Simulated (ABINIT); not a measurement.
# Beyond one shot: PbI2 (P-3m1), part 2 of 3

Wanted: G0W0 and self-consistent gaps of PbI2 (P-3m1), with the cost of the cycles.

ABINIT 10.8.3; PBE and many-body steps on it, plane waves. Known limits of the many-body steps: not at the basis limit; no spin-orbit coupling; coarse k mesh.

So far. Step 5 (evGW0, cycle 1): Against G0W0 in ABINIT (3×3×2 mesh, 270 bands, screening to 130.6 eV, Godby-Needs plasmon pole), the gap moves by +0.198 eV. This first cycle still uses the starting levels; it takes the full correction, at all points of the mesh, and its linearised value is 3.078 eV. Step 6 (evGW0, cycle 2): Against the cycle before, the gap moves by −0.088 eV.

## 7. evGW0, cycle 3

Level of this step: evGW0 on PBE, plane waves, norm-conserving pseudopotentials (ABINIT).

run.abi reads:

```
acell 3*1.0 Angstrom
rprim 
  4.554999999978 0.000000000005 0.000000000000
  -2.277499999993 3.944745714217 0.000000000000
  0.000000000000 0.000000000000 6.977000000000
ntypat 2
znucl 82 53
natom 3
typat 1 2 2
xred 
  0.000000000000 0.000000000000 0.000000000000
  0.333333333333 0.666666666667 0.265000000000
  0.666666666667 0.333333333333 0.735000000000
pp_dirpath "pseudos"
pseudos "Pb.upf, I.upf"
ecut 34
ngkpt 3 3 2
nshiftk 1
shiftk 0 0 0
kptopt 1
chksymbreak 0
istwfk *1
occopt 1
irdwfk 1
optdriver 4
nband 270
gwcalctyp 10
ecutsigx 34
symsigma 1
nkptgw 6
kptgw 
  0.0000000000 0.0000000000 0.0000000000
  0.3333333333 0.0000000000 0.0000000000
  0.3333333333 0.3333333333 0.0000000000
  0.0000000000 0.0000000000 0.5000000000
  0.3333333333 0.0000000000 0.5000000000
  0.3333333333 0.3333333333 0.5000000000
bdgw 
  30 40
  30 40
  30 40
  30 40
  30 40
  30 40
ecuteps 4.8
irdscr 1
ppmodel 1
irdqps 1
indata_prefix "in"
outdata_prefix "out"
tmpdata_prefix "tmp"
```

Launch:

```sh
OMP_NUM_THREADS=1 mpirun -n 4 abinit run.abi > log
```

What it wrote:

```text
.Version 10.8.3 of ABINIT. v10.8.2 released Aug 2026.

 Symmetries : space group P-3 m 1 (#164); Bravais hP (primitive hexag.)
[... echo of the input left out ...]
== DATASET  1 ==================================================================
-   mpi_nproc: 4, omp_nthreads: 1 (-1 if OMP is not activated)

--- !DatasetInfo
iteration_state: {dtset: 1, }
dimensions: {natom: 3, nkpt: 6, mband: 270, nsppol: 1, nspinor: 1, nspden: 1, mpw: 8051, }
cutoff_energies: {ecut:  34.0, pawecutdg:  -1.0, }
[...]
.  kptgw no:  4; Maximum DeltaE = (  -0.004   0.000) for band index:  1
.  kptgw no:  5; Maximum DeltaE = (  -0.008  -0.000) for band index:  9
.  kptgw no:  6; Maximum DeltaE = (  -0.006   0.001) for band index:  1

== END DATASET(S) ==============================================================
================================================================================

 -outvars: echo values of variables after computation  --------
           etotal      0.0000000000E+00
            nband         270
             nkpt           6
          spgroup         164
 [... the other variables as echoed above ...]

 Calculation completed.
```

The job ended after 6.1 min (4 MPI ranks of Arm Neoverse V1, shared host; peak memory 2 GiB).

Numbers from this step:

- quasiparticle gap on the mesh: 3.197 eV
- gap of the density functional on the mesh: 2.234 eV
- k of the valence top: 0, 0, 0.5
- k of the conduction bottom: 0, 0, 0.5
- least direct quasiparticle gap on the computed points: 3.197 eV

Against the cycle before, the gap moves by +0.009 eV.

## 8. Screening, 3×3×2 mesh, 270 bands, screening to 130.6 eV

This step: RPA screening on PBE, plane waves, norm-conserving pseudopotentials.

run.abi reads:

```
acell 3*1.0 Angstrom
rprim 
  4.554999999978 0.000000000005 0.000000000000
  -2.277499999993 3.944745714217 0.000000000000
  0.000000000000 0.000000000000 6.977000000000
ntypat 2
znucl 82 53
natom 3
typat 1 2 2
xred 
  0.000000000000 0.000000000000 0.000000000000
  0.333333333333 0.666666666667 0.265000000000
  0.666666666667 0.333333333333 0.735000000000
pp_dirpath "pseudos"
pseudos "Pb.upf, I.upf"
ecut 34
ngkpt 3 3 2
nshiftk 1
shiftk 0 0 0
kptopt 1
chksymbreak 0
istwfk *1
occopt 1
irdwfk 1
optdriver 3
nband 270
ecuteps 4.8
inclvkb 2
awtr 1
symchi 1
gwcalctyp 10
mbpt_sciss 1.143 eV
nqptdm 1
qptdm 
  0 0 0
indata_prefix "in"
outdata_prefix "out"
tmpdata_prefix "tmp"
```

What it wrote:

```text
.Version 10.8.3 of ABINIT. v10.8.2 released Aug 2026.

 Symmetries : space group P-3 m 1 (#164); Bravais hP (primitive hexag.)
[... echo of the input left out ...]
== DATASET  1 ==================================================================
-   mpi_nproc: 4, omp_nthreads: 1 (-1 if OMP is not activated)

--- !DatasetInfo
iteration_state: {dtset: 1, }
dimensions: {natom: 3, nkpt: 6, mband: 270, nsppol: 1, nspinor: 1, nspden: 1, mpw: 8051, }
cutoff_energies: {ecut:  34.0, pawecutdg:  -1.0, }
electrons: {nelect:   7.20000000E+01, charge:   0.00000000E+00, occopt:   1.00000000E+00, tsmear:   1.00000000E-02, }

 SCREENING: Calculation of the susceptibility and dielectric matrices

 Based on a program developped by R.W. Godby, V. Olevano, G. Onida, and L. Reining.
 Incorporated in ABINIT by V. Olevano, G.-M. Rignanese, and M. Torrent.
.Using double precision arithmetic ; gwpc =  8

[... cell and pseudopotentials left out ...]
--------------------------------------------------------------------------------

 ==== K-mesh for the wavefunctions ====
 Number of points in the irreducible wedge :     6
[... list of points left out ...]
 Together with 12 symmetry operations and time-reversal symmetry
 yields    18 points in the full Brillouin Zone.

 ==== Q-mesh for the screening function ====
 Number of points in the irreducible wedge :     6
[... list of points left out ...]
 Together with 12 symmetry operations and time-reversal symmetry
 yields    18 points in the full Brillouin Zone.

 setmesh: FFT mesh size selected  =    27x   27x   48
          total number of points  =        34992

 vcoul_init : cutoff-mode = AUXILIARY_FUNCTION
 q-points for optical limit:   1
     1)      0.000010    0.000020    0.000030

 Dielectric matrix will be calculated only for some
 selected q points provided by the user through the input variables
 nqptdm and qptdm

- screening: taking advantage of time-reversal symmetry
- Maximum band index for partially occupied states nbvw = 36
- Remaining bands to be divided among processors   nbcw = 234
- Number of bands treated by each node ~58

 rdqps: reading QP wavefunctions of the previous step
        looking for file in_QPS
 file not found, 1st iteration initialized with KS eigenelements

 screening : performing a first self-consistency
 update of the energies in W by a scissor operator
 applying a scissor operator of [eV] :   1.143

 Number of electrons calculated from density =   72.0000; Expected =   72.0000
 average of density, n =  0.085106
 r_s =    1.4103
 omega_plasma =   28.1407 [eV]

 calculating chi0 at frequencies [eV] :
  1    0.000000E+00    0.000000E+00
  2    0.000000E+00    2.814074E+01

--------------------------------------------------------------------------------
  q-point number  1        q = ( 0.000000, 0.000000, 0.000000) [r.l.u.]
--------------------------------------------------------------------------------
[... chi0 elements left out ...]
 For q-point:  0.000010 0.000020 0.000030
  dielectric constant =   5.1439
  dielectric constant without local fields =   6.2499

  Average fulfillment of the sum rule on Im[epsilon] for q-point    1 :     74.19  [%]
[... wings left out ...]
== END DATASET(S) ==============================================================
================================================================================

 -outvars: echo values of variables after computation  --------
           etotal      0.0000000000E+00
            nband         270
             nkpt           6
          spgroup         164
 [... the other variables as echoed above ...]

 Calculation completed.
```

The job ended after 87 s (4 MPI ranks; peak memory 2 GiB).

Numbers from this step:

```
ε∞ with local fields, on this mesh, along the program's q direction : 5.144
the same without local fields                                       : 6.250
plasma frequency                                                    : 28.14 eV
plane waves in the screening matrix                                 : 439
```

This screening uses the functional's bands under a rigid shift, the mean opening of the cycle before.

## 9. Screening, 3×3×2 mesh, 270 bands, screening to 130.6 eV

This step: RPA screening on PBE from quasiparticle energies, plane waves, norm-conserving pseudopotentials.

run.abi: that of step 8 with these lines changed.

```diff
@@ -30,7 +30,11 @@
 symchi 1
+irdqps 1
 gwcalctyp 10
-mbpt_sciss 1.143 eV
-nqptdm 1
+nqptdm 5
 qptdm 
-  0 0 0
+  0.3333333333 0.0000000000 0.0000000000
+  0.3333333333 0.3333333333 0.0000000000
+  0.0000000000 0.0000000000 0.5000000000
+  0.3333333333 0.0000000000 0.5000000000
+  0.3333333333 0.3333333333 0.5000000000
 indata_prefix "in"
```

mrgscr.stdin reads:

```
2
merged
q0_SCR
out_SCR
1
```

Launch:

```sh
OMP_NUM_THREADS=1 mpirun -n 4 abinit run.abi > log; mrgscr < mrgscr.stdin
```

What it wrote:

```text
.Version 10.8.3 of ABINIT. v10.8.2 released Aug 2026.

 Symmetries : space group P-3 m 1 (#164); Bravais hP (primitive hexag.)
[... echo of the input left out ...]
== DATASET  1 ==================================================================
-   mpi_nproc: 4, omp_nthreads: 1 (-1 if OMP is not activated)

--- !DatasetInfo
iteration_state: {dtset: 1, }
dimensions: {natom: 3, nkpt: 6, mband: 270, nsppol: 1, nspinor: 1, nspden: 1, mpw: 8051, }
cutoff_energies: {ecut:  34.0, pawecutdg:  -1.0, }
[...]
q-point number  1        q = ( 0.333333, 0.000000, 0.000000) [r.l.u.]
--------------------------------------------------------------------------------
[... chi0 elements left out ...]
  Average fulfillment of the sum rule on Im[epsilon] for q-point    2 :     77.64  [%]

--------------------------------------------------------------------------------
  q-point number  2        q = ( 0.333333, 0.333333, 0.000000) [r.l.u.]
--------------------------------------------------------------------------------
[... chi0 elements left out ...]
  Average fulfillment of the sum rule on Im[epsilon] for q-point    3 :     75.31  [%]

 [... 3 further q-points ...]
```

It took 1.7 min on 4 MPI ranks; peak memory 1.8 GiB.

This step gave:

| Item | Value |
| --- | --- |
| plasma frequency | 28.14 eV |
| plane waves in the screening matrix | 439 |

This screening reads the quasiparticle levels of the cycle before.

## 10. evGW, cycle 1

This step: evGW on PBE, plane waves, norm-conserving pseudopotentials.

run.abi: that of step 9 with these lines changed.

```diff
@@ -24,12 +24,10 @@
 irdwfk 1
-optdriver 3
+optdriver 4
 nband 270
-ecuteps 4.8
-inclvkb 2
-awtr 1
-symchi 1
-irdqps 1
 gwcalctyp 10
-nqptdm 5
-qptdm 
+ecutsigx 34
+symsigma 1
+nkptgw 6
+kptgw 
+  0.0000000000 0.0000000000 0.0000000000
   0.3333333333 0.0000000000 0.0000000000
@@ -39,2 +37,13 @@
   0.3333333333 0.3333333333 0.5000000000
+bdgw 
+  30 40
+  30 40
+  30 40
+  30 40
+  30 40
+  30 40
+ecuteps 4.8
+irdscr 1
+ppmodel 1
+irdqps 1
 indata_prefix "in"
```

Launch:

```sh
OMP_NUM_THREADS=1 mpirun -n 4 abinit run.abi > log
```

What it wrote:

```text
.Version 10.8.3 of ABINIT. v10.8.2 released Aug 2026.

 Symmetries : space group P-3 m 1 (#164); Bravais hP (primitive hexag.)
[... echo of the input left out ...]
== DATASET  1 ==================================================================
-   mpi_nproc: 4, omp_nthreads: 1 (-1 if OMP is not activated)

--- !DatasetInfo
iteration_state: {dtset: 1, }
dimensions: {natom: 3, nkpt: 6, mband: 270, nsppol: 1, nspinor: 1, nspden: 1, mpw: 8051, }
cutoff_energies: {ecut:  34.0, pawecutdg:  -1.0, }
[...]
.  kptgw no:  4; Maximum DeltaE = (  -0.106  -0.000) for band index:  1
.  kptgw no:  5; Maximum DeltaE = (  -0.103   0.000) for band index:  1
.  kptgw no:  6; Maximum DeltaE = (  -0.112  -0.000) for band index:  1

== END DATASET(S) ==============================================================
================================================================================

 -outvars: echo values of variables after computation  --------
           etotal      0.0000000000E+00
            nband         270
             nkpt           6
          spgroup         164
 [... the other variables as echoed above ...]

 Calculation completed.
```

It took 6.1 min on 4 MPI ranks; peak memory 2 GiB; 24 min of CPU time.

Numbers from this step:

| Quantity | Value |
| --- | --- |
| quasiparticle gap on the mesh | 3.414 eV |
| gap of the density functional on the mesh | 2.234 eV |
| k of the valence top | 0, 0, 0.5 |
| k of the conduction bottom | 0, 0, 0.5 |
| least direct quasiparticle gap on the computed points | 3.414 eV |

Against G0W0 in ABINIT (3×3×2 mesh, 270 bands, screening to 130.6 eV, Godby-Needs plasmon pole), the gap moves by +0.336 eV.

## 11. Screening, 3×3×2 mesh, 270 bands, screening to 130.6 eV

This step: RPA screening on PBE, plane waves, norm-conserving pseudopotentials.

run.abi reads:

```
acell 3*1.0 Angstrom
rprim 
  4.554999999978 0.000000000005 0.000000000000
  -2.277499999993 3.944745714217 0.000000000000
  0.000000000000 0.000000000000 6.977000000000
ntypat 2
znucl 82 53
natom 3
typat 1 2 2
xred 
  0.000000000000 0.000000000000 0.000000000000
  0.333333333333 0.666666666667 0.265000000000
  0.666666666667 0.333333333333 0.735000000000
pp_dirpath "pseudos"
pseudos "Pb.upf, I.upf"
ecut 34
ngkpt 3 3 2
nshiftk 1
shiftk 0 0 0
kptopt 1
chksymbreak 0
istwfk *1
occopt 1
irdwfk 1
optdriver 3
nband 270
ecuteps 4.8
inclvkb 2
awtr 1
symchi 1
gwcalctyp 10
mbpt_sciss 1.372 eV
nqptdm 1
qptdm 
  0 0 0
indata_prefix "in"
outdata_prefix "out"
tmpdata_prefix "tmp"
```

What it wrote:

```text
.Version 10.8.3 of ABINIT. v10.8.2 released Aug 2026.

 Symmetries : space group P-3 m 1 (#164); Bravais hP (primitive hexag.)
[... echo of the input left out ...]
== DATASET  1 ==================================================================
-   mpi_nproc: 4, omp_nthreads: 1 (-1 if OMP is not activated)

--- !DatasetInfo
iteration_state: {dtset: 1, }
dimensions: {natom: 3, nkpt: 6, mband: 270, nsppol: 1, nspinor: 1, nspden: 1, mpw: 8051, }
cutoff_energies: {ecut:  34.0, pawecutdg:  -1.0, }
[...]
[... chi0 elements left out ...]
 For q-point:  0.000010 0.000020 0.000030
  dielectric constant =   5.0001
  dielectric constant without local fields =   6.0533

  Average fulfillment of the sum rule on Im[epsilon] for q-point    1 :     74.63  [%]
[... wings left out ...]
== END DATASET(S) ==============================================================
================================================================================

 -outvars: echo values of variables after computation  --------
           etotal      0.0000000000E+00
            nband         270
             nkpt           6
          spgroup         164
 [... the other variables as echoed above ...]

 Calculation completed.
```

Wall time 86 s (4 MPI ranks); peak memory 2 GiB.

Numbers from this step:

* ε∞ with local fields, on this mesh, along the program's q direction: 5.000
* the same without local fields: 6.053
* plasma frequency: 28.14 eV
* plane waves in the screening matrix: 439

This screening uses the functional's bands under a rigid shift, the mean opening of the cycle before.

## 12. Screening, 3×3×2 mesh, 270 bands, screening to 130.6 eV

This step: RPA screening on PBE from quasiparticle energies, plane waves, norm-conserving pseudopotentials.

run.abi: that of step 11 with these lines changed.

```diff
@@ -30,7 +30,11 @@
 symchi 1
+irdqps 1
 gwcalctyp 10
-mbpt_sciss 1.372 eV
-nqptdm 1
+nqptdm 5
 qptdm 
-  0 0 0
+  0.3333333333 0.0000000000 0.0000000000
+  0.3333333333 0.3333333333 0.0000000000
+  0.0000000000 0.0000000000 0.5000000000
+  0.3333333333 0.0000000000 0.5000000000
+  0.3333333333 0.3333333333 0.5000000000
 indata_prefix "in"
```

mrgscr.stdin is that of step 9.

Launch:

```sh
OMP_NUM_THREADS=1 mpirun -n 4 abinit run.abi > log; mrgscr < mrgscr.stdin
```

What it wrote:

```text
.Version 10.8.3 of ABINIT. v10.8.2 released Aug 2026.

 Symmetries : space group P-3 m 1 (#164); Bravais hP (primitive hexag.)
[... echo of the input left out ...]
== DATASET  1 ==================================================================
-   mpi_nproc: 4, omp_nthreads: 1 (-1 if OMP is not activated)

--- !DatasetInfo
iteration_state: {dtset: 1, }
dimensions: {natom: 3, nkpt: 6, mband: 270, nsppol: 1, nspinor: 1, nspden: 1, mpw: 8051, }
cutoff_energies: {ecut:  34.0, pawecutdg:  -1.0, }
[...]
q-point number  1        q = ( 0.333333, 0.000000, 0.000000) [r.l.u.]
--------------------------------------------------------------------------------
[... chi0 elements left out ...]
  Average fulfillment of the sum rule on Im[epsilon] for q-point    2 :     77.94  [%]

--------------------------------------------------------------------------------
  q-point number  2        q = ( 0.333333, 0.333333, 0.000000) [r.l.u.]
--------------------------------------------------------------------------------
[... chi0 elements left out ...]
  Average fulfillment of the sum rule on Im[epsilon] for q-point    3 :     75.52  [%]

 [... 3 further q-points ...]
```

Run time: 1.7 min. Hardware: 4 MPI ranks; peak memory 1.8 GiB.

Numbers from this step:

```
plasma frequency                    : 28.14 eV
plane waves in the screening matrix : 439
```

This screening reads the quasiparticle levels of the cycle before.

## 13. evGW, cycle 2

This step: evGW on PBE, plane waves, norm-conserving pseudopotentials.

run.abi: that of step 12 with these lines changed.

```diff
@@ -24,12 +24,10 @@
 irdwfk 1
-optdriver 3
+optdriver 4
 nband 270
-ecuteps 4.8
-inclvkb 2
-awtr 1
-symchi 1
-irdqps 1
 gwcalctyp 10
-nqptdm 5
-qptdm 
+ecutsigx 34
+symsigma 1
+nkptgw 6
+kptgw 
+  0.0000000000 0.0000000000 0.0000000000
   0.3333333333 0.0000000000 0.0000000000
@@ -39,2 +37,13 @@
   0.3333333333 0.3333333333 0.5000000000
+bdgw 
+  30 40
+  30 40
+  30 40
+  30 40
+  30 40
+  30 40
+ecuteps 4.8
+irdscr 1
+ppmodel 1
+irdqps 1
 indata_prefix "in"
```

Launch:

```sh
OMP_NUM_THREADS=1 mpirun -n 4 abinit run.abi > log
```

What it wrote:

```text
.Version 10.8.3 of ABINIT. v10.8.2 released Aug 2026.

 Symmetries : space group P-3 m 1 (#164); Bravais hP (primitive hexag.)
[... echo of the input left out ...]
== DATASET  1 ==================================================================
-   mpi_nproc: 4, omp_nthreads: 1 (-1 if OMP is not activated)

--- !DatasetInfo
iteration_state: {dtset: 1, }
dimensions: {natom: 3, nkpt: 6, mband: 270, nsppol: 1, nspinor: 1, nspden: 1, mpw: 8051, }
cutoff_energies: {ecut:  34.0, pawecutdg:  -1.0, }
[...]
.  kptgw no:  4; Maximum DeltaE = (  -0.010  -0.000) for band index:  2
.  kptgw no:  5; Maximum DeltaE = (  -0.010  -0.000) for band index:  2
.  kptgw no:  6; Maximum DeltaE = (  -0.009   0.000) for band index:  2

== END DATASET(S) ==============================================================
================================================================================

 -outvars: echo values of variables after computation  --------
           etotal      0.0000000000E+00
            nband         270
             nkpt           6
          spgroup         164
 [... the other variables as echoed above ...]

 Calculation completed.
```

Wall time 6.1 min (4 MPI ranks); peak memory 2 GiB; 24 min of CPU time.

This step gave:

```yaml
quasiparticle_gap_on_the_mesh: 3.433 eV
gap_of_the_density_functional_on_the_mesh: 2.234 eV
k_of_the_valence_top: 0, 0, 0.5
k_of_the_conduction_bottom: 0, 0, 0.5
least_direct_quasiparticle_gap_on_the_computed_points: 3.433 eV
```

Against the cycle before, the gap moves by +0.019 eV.

## 14. Screening, 3×3×2 mesh, 270 bands, screening to 130.6 eV

This step: RPA screening on PBE, plane waves, norm-conserving pseudopotentials.

run.abi reads:

```
acell 3*1.0 Angstrom
rprim 
  4.554999999978 0.000000000005 0.000000000000
  -2.277499999993 3.944745714217 0.000000000000
  0.000000000000 0.000000000000 6.977000000000
ntypat 2
znucl 82 53
natom 3
typat 1 2 2
xred 
  0.000000000000 0.000000000000 0.000000000000
  0.333333333333 0.666666666667 0.265000000000
  0.666666666667 0.333333333333 0.735000000000
pp_dirpath "pseudos"
pseudos "Pb.upf, I.upf"
ecut 34
ngkpt 3 3 2
nshiftk 1
shiftk 0 0 0
kptopt 1
chksymbreak 0
istwfk *1
occopt 1
irdwfk 1
optdriver 3
nband 270
ecuteps 4.8
inclvkb 2
awtr 1
symchi 1
gwcalctyp 10
mbpt_sciss 1.390 eV
nqptdm 1
qptdm 
  0 0 0
indata_prefix "in"
outdata_prefix "out"
tmpdata_prefix "tmp"
```

What it wrote:

```text
.Version 10.8.3 of ABINIT. v10.8.2 released Aug 2026.

 Symmetries : space group P-3 m 1 (#164); Bravais hP (primitive hexag.)
[... echo of the input left out ...]
== DATASET  1 ==================================================================
-   mpi_nproc: 4, omp_nthreads: 1 (-1 if OMP is not activated)

--- !DatasetInfo
iteration_state: {dtset: 1, }
dimensions: {natom: 3, nkpt: 6, mband: 270, nsppol: 1, nspinor: 1, nspden: 1, mpw: 8051, }
cutoff_energies: {ecut:  34.0, pawecutdg:  -1.0, }
[...]
[... chi0 elements left out ...]
 For q-point:  0.000010 0.000020 0.000030
  dielectric constant =   4.9893
  dielectric constant without local fields =   6.0386

  Average fulfillment of the sum rule on Im[epsilon] for q-point    1 :     74.66  [%]
[... wings left out ...]
== END DATASET(S) ==============================================================
================================================================================

 -outvars: echo values of variables after computation  --------
           etotal      0.0000000000E+00
            nband         270
             nkpt           6
          spgroup         164
 [... the other variables as echoed above ...]

 Calculation completed.
```

The job ended after 86 s (4 MPI ranks; peak memory 2 GiB; 5.7 min of CPU time).

Numbers from this step:

- ε∞ with local fields, on this mesh, along the program's q direction: 4.989
- the same without local fields: 6.039
- plasma frequency: 28.14 eV
- plane waves in the screening matrix: 439

This screening uses the functional's bands under a rigid shift, the mean opening of the cycle before.

(Part 2 of 3 ends here.)

[Paths, hosts, dates, memory and timing lines, banners, echoed tables and standing remarks are left out of the program output.]

[Logs are printed without paths, hosts, clocks, repeated set-up lines and the standing remarks that a program may print on its own settings, such as how far it seeks lower states.]

[Runs of the session that timed out or met a known fault of the program may be left out.]

[Hosts, paths, dates, database ids (printed as entryN), source tags and the programs' standing remarks are cut or masked in the printed files.]

[G0W0 gaps are taken among the corrected bands and points alone; a level outside them can change the order at an edge.]

[Where the unnamed code stands beside ABINIT at settings called matched, ABINIT's density can come from a denser mesh and the files from another edition; pairs whose starting gaps differed by over 0.03 eV were left out, so agreement reads better than it is.]
